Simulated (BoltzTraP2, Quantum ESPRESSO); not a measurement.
**Strain and the band edges of BP**

Wanted: volume and shear deformation potentials of BP, with elastic constants from the same runs.

Calculated with Quantum ESPRESSO 7.5; DFT LDA, scalar-relativistic, plane waves, PseudoDojo norm-conserving pseudopotentials.

### Step 1. Starting point

Symmetry: F-43m, No. 216, cubic system. Conventional cell: a = 4.538 Å, b = 4.538 Å, c = 4.538 Å, α = 90.00°, β = 90.00°, γ = 90.00°. Nearest to B lie 4 P at 1.97 Å. Nearest to P lie 4 B at 1.97 Å. Farther neighbours are not listed.

Coordinates:

```cif
data_structure
_symmetry_space_group_name_H-M 'P 1'
_symmetry_Int_Tables_number 1
_cell_length_a 3.2089
_cell_length_b 3.2089
_cell_length_c 3.2089
_cell_angle_alpha 60.000
_cell_angle_beta 60.000
_cell_angle_gamma 60.000
_cell_volume 23.36
loop_
_atom_site_label
_atom_site_type_symbol
_atom_site_fract_x
_atom_site_fract_y
_atom_site_fract_z
_atom_site_occupancy
B1 B 0.00000 0.00000 0.00000 1
P2 P 0.75000 0.75000 0.75000 1
```

### Step 2. Ground state

The self-consistent density of the unstrained cell, on which its band runs build.

scf.in

```
&control
   calculation = 'scf'
   prefix = 'x'
   outdir = './tmp'
   pseudo_dir = './pseudo'
   tprnfor = .true.
   tstress = .true.
/
&system
   ibrav = 0
   nat = 2
   ntyp = 2
   ecutwfc = 76.0
   occupations = 'fixed'
   nbnd = 6
/
&electrons
   conv_thr = 1.0d-12
   mixing_beta = 0.7
   electron_maxstep = 100
/
ATOMIC_SPECIES
 B      10.8100  B.upf
 P      30.9738  P.upf
CELL_PARAMETERS angstrom
     0.000000000    2.269000000    2.269000000
     2.269000000    0.000000000    2.269000000
     2.269000000    2.269000000    0.000000000
ATOMIC_POSITIONS crystal
 B      0.000000000   0.000000000   0.000000000
 P      0.750000000   0.750000000   0.750000000
K_POINTS automatic
 10 10 10 0 0 0
```

Run with:

```
> OMP_NUM_THREADS=1 mpirun -n 8 pw.x -nk 8 -in scf.in > scf.out
```

The log of the run:

```text
Program PWSCF v.7.5

     This program is part of the open-source Quantum ESPRESSO suite
     for quantum simulation of materials; please cite
         "P. Giannozzi et al., J. Phys.:Condens. Matter 21 395502 (2009);
         "P. Giannozzi et al., J. Phys.:Condens. Matter 29 465901 (2017);
         "P. Giannozzi et al., J. Chem. Phys. 152 154105 (2020);
     in publications or presentations arising from this work. More details at

     Message from routine setup:
[...]
Total force =     0.000000     Total SCF correction =     0.000000

     Computing stress (Cartesian axis) and pressure

          total   stress  (Ry/bohr**3)                   (kbar)     P=      -55.92
[...]
0.00000000  -0.00038014  -0.00000000            0.00      -55.92       -0.00
   0.00000000  -0.00000000  -0.00038014            0.00       -0.00      -55.92

     Writing all to output data dir ./tmp/x.save/ :
     XML data file, charge density, pseudopotentials, collected wavefunctions

   JOB DONE.
[key lines of the parts left out:]
!    total energy              =     -19.89106297 Ry
convergence has been achieved in  11 iterations
```

Wall time 2.7 s (8 MPI ranks of Arm Neoverse V1, shared host); peak memory 0.08 GiB.

Numbers from this step:

```yaml
free_energy: -270.6317 eV
energy_per_atom: -135.3158 eV
volume_per_atom: 11.68 Å³
pressure: -5.592 GPa
gap_on_the_ground_state_mesh: 1.201 eV
```

At this level the gap is 1.20 eV on the k-mesh of the self-consistent run, which can miss the band edges.

### Step 3. Effective masses

The curvature is taken from levels at small steps around each extremum, in 13 directions and at two step lengths.

bands.in

```
&control
  verbosity = 'high'
   calculation = 'bands'
   prefix = 'x'
   outdir = './tmp'
   pseudo_dir = './pseudo'
/
&system
  nbnd = 12
   ibrav = 0
   nat = 2
   ntyp = 2
   ecutwfc = 76.0
   occupations = 'fixed'
/
&electrons
  diago_full_acc = .true.
  diago_thr_init = 1.0d-9
   conv_thr = 1.0d-12
   mixing_beta = 0.7
   electron_maxstep = 100
/
ATOMIC_SPECIES
 B      10.8100  B.upf
 P      30.9738  P.upf
CELL_PARAMETERS angstrom
     0.000000000    2.269000000    2.269000000
     2.269000000    0.000000000    2.269000000
     2.269000000    2.269000000    0.000000000
ATOMIC_POSITIONS crystal
 B      0.000000000   0.000000000   0.000000000
 P      0.750000000   0.750000000   0.750000000
K_POINTS crystal
 106
   0.000000000  0.412210547  0.412210547 1
   0.000000000  0.426655449  0.426655449 1
   0.014444903  0.412210547  0.426655449 1
   0.014444903  0.426655449  0.412210547 1
   0.010214089  0.422424635  0.432638724 1
  -0.010214089  0.422424635  0.412210547 1
   0.010214089  0.432638724  0.422424635 1
  -0.010214089  0.412210547  0.422424635 1
      [... 98 more points cut here ...]
```

Run with:

```
> OMP_NUM_THREADS=1 mpirun -n 8 pw.x -nk 8 -in bands.in > bands.out
```

The log of the run:

```text
[banner, memory and clock lines left out]
Program PWSCF v.7.5

     Atomic positions and unit cell read from directory:
     ./tmp/x.save/

     Message from routine setup:
     using ibrav=0 with symmetry is DISCOURAGED, use correct ibrav instead

     G-vector sticks info

     bravais-lattice index     =            0
     lattice parameter (alat)  =       6.0638  a.u.
     unit-cell volume          =     157.6631 (a.u.)^3
     number of atoms/cell      =            2
     number of atomic types    =            2
     number of electrons       =         8.00
[...]
23.6715  25.0168  27.1119  27.4915

          k = 0.5830 0.0204 0.0000 (  1749 PWs)   bands (ev):

    -2.5474   1.7440   5.0757   5.0836  10.2467  11.2013  20.0538  20.0957
    23.5279  24.8351  26.9154  27.7596

          k = 0.5830 0.0000 0.0204 (  1749 PWs)   bands (ev):

    -2.5474   1.7440   5.0757   5.0836  10.2467  11.2013  20.0538  20.0957
    23.5279  24.8351  26.9154  27.7596

     [... levels at further points cut ...]
          k = 0.0088-0.0088-0.0088 (  1807 PWs)   bands (ev):

    -6.3724   8.9964   9.0168   9.0168  12.4163  12.4163  12.4207  16.3715
    20.3029  21.0880  21.0880  24.5732

     XML data file, pseudopotentials, collected wavefunctions
```

Run time: 6.2 s. Hardware: 8 MPI ranks; peak memory 0.09 GiB.

Numbers from this step:

```yaml
gap: 1.198 eV
least_direct_gap_at_the_extrema: 3.387 eV
```

Principal masses from central differences at 0.008 and 0.03 1/Å; none where several bands meet, where no mass tensor could be fitted or where the gap at the point is too small for a parabola; 0.04 and 0.08 1/Å away from Γ, where the plane-wave count jumps with k. Band extrema:

```
      band     point  k1      k2      k3  valleys in the zone  degeneracy  E - E_VBM (eV)  direct gap there (eV)  m1 (m_e)  m2 (m_e)  m3 (m_e)  DOS mass of one valley (m_e)  conductivity mass (m_e)  non-parabolicity (1/eV)
conduction  Γ-X 0.82   0  0.4122  0.4122                    6           1           1.198                  5.126     0.228     0.228       1.2                         0.397                    0.312                        -
   valence         Γ   0       0       0                    1           3               0                  3.387         -         -         -                             -                        -                        -
```

The refined gap is 1.198 eV, 4 meV under the value on the ground-state mesh, which misses an extremum. The valence top is threefold here, which spin–orbit coupling would split.

### Step 4. Ground state of the strained cell: uniform, +1 %

Uniform scaling of the cell gives the volume potentials and the stiffness against it.

The cell differs from the one that the last finished run ended in (a 3.209 → 3.241 Å, b 3.209 → 3.241 Å, c 3.209 → 3.241 Å).

scf.in, as its differences from that of step 2:

```diff
@@ -17,3 +17,3 @@
 &electrons
-   conv_thr = 1.0d-12
+   conv_thr = 1.0d-10
    mixing_beta = 0.7
@@ -25,5 +25,5 @@
 CELL_PARAMETERS angstrom
-     0.000000000    2.269000000    2.269000000
-     2.269000000    0.000000000    2.269000000
-     2.269000000    2.269000000    0.000000000
+     0.000000000    2.291690000    2.291690000
+     2.291690000    0.000000000    2.291690000
+     2.291690000    2.291690000    0.000000000
 ATOMIC_POSITIONS crystal
@@ -32,2 +32,2 @@
 K_POINTS automatic
- 10 10 10 0 0 0
+ 8 8 8 0 0 0
```

Run with:

```
> OMP_NUM_THREADS=1 mpirun -n 8 pw.x -nk 8 -in scf.in > scf.out
```

The log of the run:

```text
[banner, memory and clock lines left out]
Program PWSCF v.7.5

     Message from routine setup:
     using ibrav=0 with symmetry is DISCOURAGED, use correct ibrav instead

     G-vector sticks info

     bravais-lattice index     =            0
     lattice parameter (alat)  =       6.1245  a.u.
     unit-cell volume          =     162.4405 (a.u.)^3
     number of atoms/cell      =            2
     number of atomic types    =            2
     number of electrons       =         8.00
[...]
atom    2 type  2   force =     0.00000000    0.00000000    0.00000000

     Total force =     0.000000     Total SCF correction =     0.000000

     Computing stress (Cartesian axis) and pressure

          total   stress  (Ry/bohr**3)                   (kbar)     P=      -99.01
[...]
0.00000000  -0.00067305   0.00000000            0.00      -99.01        0.00
  -0.00000000   0.00000000  -0.00067305           -0.00        0.00      -99.01

     XML data file, charge density, pseudopotentials, collected wavefunctions
[key lines of the parts left out:]
!    total energy              =     -19.88840881 Ry
convergence has been achieved in   8 iterations
```

Elapsed: 1.8 s, on 8 MPI ranks; peak memory 0.22 GiB.

The run ends at a pressure of -9.90 GPa.

### Step 5. Strained cell: uniform, +1 %

The levels at the band extrema in this cell.

bands.in

```
&control
  verbosity = 'high'
   calculation = 'bands'
   prefix = 'x'
   outdir = './tmp'
   pseudo_dir = './pseudo'
/
&system
  nbnd = 12
   ibrav = 0
   nat = 2
   ntyp = 2
   ecutwfc = 76.0
   occupations = 'fixed'
/
&electrons
  diago_full_acc = .true.
  diago_thr_init = 1.0d-9
   conv_thr = 1.0d-10
   mixing_beta = 0.7
   electron_maxstep = 100
/
ATOMIC_SPECIES
 B      10.8100  B.upf
 P      30.9738  P.upf
CELL_PARAMETERS angstrom
     0.000000000    2.291690000    2.291690000
     2.291690000    0.000000000    2.291690000
     2.291690000    2.291690000    0.000000000
ATOMIC_POSITIONS crystal
 B      0.000000000   0.000000000   0.000000000
 P      0.750000000   0.750000000   0.750000000
K_POINTS crystal
 4
   0.000000000  0.412210547  0.412210547 1
   0.412210547  0.000000000  0.412210547 1
   0.412210547  0.412210547  0.000000000 1
   0.000000000  0.000000000  0.000000000 1
```

Run with:

```
> OMP_NUM_THREADS=1 mpirun -n 8 pw.x -nk 8 -in bands.in > bands.out
```

The log of the run:

```text
[banner, memory and clock lines left out]
Program PWSCF v.7.5

     Atomic positions and unit cell read from directory:
     ./tmp/x.save/

     Message from routine setup:
     using ibrav=0 with symmetry is DISCOURAGED, use correct ibrav instead

     Message from routine divide_et_impera:
     suboptimal parallelization: some nodes have no k-points

     G-vector sticks info

     bravais-lattice index     =            0
     lattice parameter (alat)  =       6.1245  a.u.
     unit-cell volume          =     162.4405 (a.u.)^3
     number of atoms/cell      =            2
[...]
-2.7935   1.4438   4.7980   4.7980   9.8565  10.8099  19.4552  19.4552
    22.7730  24.2829  26.1181  27.0251

          k = 0.0000 0.5830-0.0000 (  1788 PWs)   bands (ev):

    -2.7935   1.4438   4.7980   4.7980   9.8565  10.8099  19.4552  19.4552
    22.7730  24.2829  26.1181  27.0251

          k =-0.0000 0.0000 0.5830 (  1788 PWs)   bands (ev):

    -2.7935   1.4438   4.7980   4.7980   9.8565  10.8099  19.4552  19.4552
    22.7730  24.2829  26.1181  27.0251

          k = 0.0000 0.0000 0.0000 (  1837 PWs)   bands (ev):

    -6.5117   8.6251   8.6251   8.6251  11.9668  11.9668  11.9668  15.5176
    19.6900  20.6217  20.6217  24.0192

     XML data file, pseudopotentials, collected wavefunctions
```

It took 1.1 s on 8 MPI ranks; peak memory 0.22 GiB.

From the highest filled level of the list; bands 1 to 4 are filled. Levels at the listed points:

```
    k1      k2      k3  band 2 (eV)  band 3 (eV)  band 4 (eV)  band 5 (eV)  band 6 (eV)  band 7 (eV)
     0  0.4122  0.4122       -7.181       -3.827       -3.827        1.231        2.185        10.83
0.4122       0  0.4122       -7.181       -3.827       -3.827        1.231        2.185        10.83
0.4122  0.4122       0       -7.181       -3.827       -3.827        1.231        2.185        10.83
     0       0       0            0            0            0        3.342        3.342        3.342
```

### Step 6. Ground state of the strained cell: uniform, -1 %

The same strain reversed: the difference of the two runs gives the linear term.

The cell differs from the one that the last finished run ended in (a 3.241 → 3.177 Å, b 3.241 → 3.177 Å, c 3.241 → 3.177 Å).

scf.in, as its differences from that of step 4:

```diff
@@ -25,5 +25,5 @@
 CELL_PARAMETERS angstrom
-     0.000000000    2.291690000    2.291690000
-     2.291690000    0.000000000    2.291690000
-     2.291690000    2.291690000    0.000000000
+     0.000000000    2.246310000    2.246310000
+     2.246310000    0.000000000    2.246310000
+     2.246310000    2.246310000    0.000000000
 ATOMIC_POSITIONS crystal
```

Run with:

```
> OMP_NUM_THREADS=1 mpirun -n 8 pw.x -nk 8 -in scf.in > scf.out
```

The log of the run:

```text
[banner, memory and clock lines left out]
Program PWSCF v.7.5

     Message from routine setup:
     using ibrav=0 with symmetry is DISCOURAGED, use correct ibrav instead

     G-vector sticks info

     bravais-lattice index     =            0
     lattice parameter (alat)  =       6.0032  a.u.
     unit-cell volume          =     152.9804 (a.u.)^3
     number of atoms/cell      =            2
     number of atomic types    =            2
     number of electrons       =         8.00
[...]
atom    2 type  2   force =    -0.00000000    0.00000000    0.00000000

     Total force =     0.000000     Total SCF correction =     0.000000

     Computing stress (Cartesian axis) and pressure

          total   stress  (Ry/bohr**3)                   (kbar)     P=       -6.68
[...]
0.00000000  -0.00004540  -0.00000000            0.00       -6.68       -0.00
   0.00000000  -0.00000000  -0.00004540            0.00       -0.00       -6.68

     XML data file, charge density, pseudopotentials, collected wavefunctions
[key lines of the parts left out:]
!    total energy              =     -19.89191986 Ry
convergence has been achieved in   9 iterations
```

It took 1.9 s on 8 MPI ranks; peak memory 0.22 GiB.

The run ends at a pressure of -0.67 GPa.

### Step 7. Strained cell: uniform, -1 %

bands.in, as its differences from that of step 5:

```diff
@@ -26,5 +26,5 @@
 CELL_PARAMETERS angstrom
-     0.000000000    2.291690000    2.291690000
-     2.291690000    0.000000000    2.291690000
-     2.291690000    2.291690000    0.000000000
+     0.000000000    2.246310000    2.246310000
+     2.246310000    0.000000000    2.246310000
+     2.246310000    2.246310000    0.000000000
 ATOMIC_POSITIONS crystal
```

Run with:

```
> OMP_NUM_THREADS=1 mpirun -n 8 pw.x -nk 8 -in bands.in > bands.out
```

The log of the run:

```text
[banner, memory and clock lines left out]
Program PWSCF v.7.5

     Atomic positions and unit cell read from directory:
     ./tmp/x.save/

     Message from routine setup:
     using ibrav=0 with symmetry is DISCOURAGED, use correct ibrav instead

     Message from routine divide_et_impera:
     suboptimal parallelization: some nodes have no k-points

     G-vector sticks info

     bravais-lattice index     =            0
     lattice parameter (alat)  =       6.0032  a.u.
     unit-cell volume          =     152.9804 (a.u.)^3
     number of atoms/cell      =            2
[...]
-2.3000   2.0568   5.4006   5.4006  10.5948  11.5567  20.7567  20.7567
    24.3339  25.4241  27.9285  28.4728

          k = 0.0000 0.5830-0.0000 (  1712 PWs)   bands (ev):

    -2.3000   2.0568   5.4006   5.4006  10.5948  11.5567  20.7567  20.7567
    24.3339  25.4241  27.9285  28.4728

          k =-0.0000 0.0000 0.5830 (  1712 PWs)   bands (ev):

    -2.3000   2.0568   5.4006   5.4006  10.5948  11.5567  20.7567  20.7567
    24.3339  25.4241  27.9285  28.4728

          k = 0.0000 0.0000 0.0000 (  1687 PWs)   bands (ev):

    -6.2325   9.4336   9.4336   9.4336  12.8689  12.8689  12.8689  17.2366
    20.9195  21.6023  21.6023  25.1630

     XML data file, pseudopotentials, collected wavefunctions
```

The job ended after 1.1 s (8 MPI ranks; peak memory 0.22 GiB; 8.3 s of CPU time).

From the highest filled level of the list; bands 1 to 4 are filled. Levels at the listed points:

```
    k1      k2      k3  band 2 (eV)  band 3 (eV)  band 4 (eV)  band 5 (eV)  band 6 (eV)  band 7 (eV)
     0  0.4122  0.4122       -7.377       -4.033       -4.033        1.161        2.123        11.32
0.4122       0  0.4122       -7.377       -4.033       -4.033        1.161        2.123        11.32
0.4122  0.4122       0       -7.377       -4.033       -4.033        1.161        2.123        11.32
     0       0       0            0            0            0        3.435        3.435        3.435
```

### Step 8. Ground state of the strained cell: along z, +1 %

A stretch along z lowers the symmetry: it can split degenerate edges and shift valleys on the z axis against those on x and y.

The cell differs from the one that the last finished run ended in (a 3.177 → 3.225 Å, b 3.177 → 3.225 Å, c 3.177 → 3.209 Å, γ 60.0 → 59.7°).

scf.in, as its differences from that of step 6:

```diff
@@ -25,5 +25,5 @@
 CELL_PARAMETERS angstrom
-     0.000000000    2.246310000    2.246310000
-     2.246310000    0.000000000    2.246310000
-     2.246310000    2.246310000    0.000000000
+     0.000000000    2.269000000    2.291690000
+     2.269000000    0.000000000    2.291690000
+     2.269000000    2.269000000    0.000000000
 ATOMIC_POSITIONS crystal
```

Run with:

```
> OMP_NUM_THREADS=1 mpirun -n 8 pw.x -nk 8 -in scf.in > scf.out
```

The log of the run:

```text
[banner, memory and clock lines left out]
Program PWSCF v.7.5

     Message from routine setup:
     using ibrav=0 with symmetry is DISCOURAGED, use correct ibrav instead

     G-vector sticks info

     bravais-lattice index     =            0
     lattice parameter (alat)  =       6.0942  a.u.
     unit-cell volume          =     159.2397 (a.u.)^3
     number of atoms/cell      =            2
     number of atomic types    =            2
     number of electrons       =         8.00
[...]
atom    2 type  2   force =     0.00000000    0.00000000    0.00000000

     Total force =     0.000000     Total SCF correction =     0.000000

     Computing stress (Cartesian axis) and pressure

          total   stress  (Ry/bohr**3)                   (kbar)     P=      -70.77
[...]
-0.00000000  -0.00042049   0.00000000           -0.00      -61.86        0.00
   0.00000000  -0.00000000  -0.00060229            0.00       -0.00      -88.60

     XML data file, charge density, pseudopotentials, collected wavefunctions
[key lines of the parts left out:]
!    total energy              =     -19.89015481 Ry
convergence has been achieved in   9 iterations
```

It took 2.9 s on 8 MPI ranks; peak memory 0.22 GiB; 22 s of CPU time.

The run ends at a pressure of -7.08 GPa.

### Step 9. Strained cell: along z, +1 %

bands.in, as its differences from that of step 7:

```diff
@@ -26,5 +26,5 @@
 CELL_PARAMETERS angstrom
-     0.000000000    2.246310000    2.246310000
-     2.246310000    0.000000000    2.246310000
-     2.246310000    2.246310000    0.000000000
+     0.000000000    2.269000000    2.291690000
+     2.269000000    0.000000000    2.291690000
+     2.269000000    2.269000000    0.000000000
 ATOMIC_POSITIONS crystal
```

Run with:

```
> OMP_NUM_THREADS=1 mpirun -n 8 pw.x -nk 8 -in bands.in > bands.out
```

The log of the run:

```text
[banner, memory and clock lines left out]
Program PWSCF v.7.5

     Atomic positions and unit cell read from directory:
     ./tmp/x.save/

     Message from routine setup:
     using ibrav=0 with symmetry is DISCOURAGED, use correct ibrav instead

     Message from routine divide_et_impera:
     suboptimal parallelization: some nodes have no k-points

     G-vector sticks info

     bravais-lattice index     =            0
     lattice parameter (alat)  =       6.0942  a.u.
     unit-cell volume          =     159.2397 (a.u.)^3
     number of atoms/cell      =            2
[...]
-2.6075   1.6793   4.9515   4.9726  10.0561  11.0210  19.7548  20.0028
    23.3023  24.6441  26.7284  27.3686

          k =-0.0000 0.5859 0.0000 (  1754 PWs)   bands (ev):

    -2.6075   1.6793   4.9515   4.9726  10.0561  11.0210  19.7548  20.0028
    23.3023  24.6441  26.7284  27.3686

          k = 0.0000-0.0000 0.5801 (  1756 PWs)   bands (ev):

    -2.6799   1.5728   5.0609   5.0609  10.1830  11.1229  19.8835  19.8835
    23.2099  24.7062  26.6511  27.4555

          k = 0.0000 0.0000 0.0000 (  1809 PWs)   bands (ev):

    -6.4206   8.8246   8.9222   8.9222  12.2430  12.2430  12.2981  16.0783
    20.0908  20.8123  21.0701  24.1600

     XML data file, pseudopotentials, collected wavefunctions
```

Elapsed: 1.1 s, on 8 MPI ranks; peak memory 0.22 GiB; 8.5 s of CPU time.

From the highest filled level of the list; bands 1 to 4 are filled. Levels at the listed points:

```
    k1      k2      k3  band 2 (eV)  band 3 (eV)  band 4 (eV)  band 5 (eV)  band 6 (eV)  band 7 (eV)
     0  0.4122  0.4122       -7.243       -3.971        -3.95        1.134        2.099        10.83
0.4122       0  0.4122       -7.243       -3.971        -3.95        1.134        2.099        10.83
0.4122  0.4122       0       -7.349       -3.861       -3.861        1.261        2.201        10.96
     0       0       0      -0.0976            0            0        3.321        3.321        3.376
```

[end of part 1 of 2]

[Launcher and loader lines and one remark on files are left out of these logs.]

[Logs are printed without paths, hosts, clocks, repeated set-up lines and the standing remarks that a program may print on its own settings, such as how far it seeks lower states.]

[Hosts, paths, dates, database ids (printed as entryN), source tags and the programs' standing remarks are cut or masked in the printed files.]
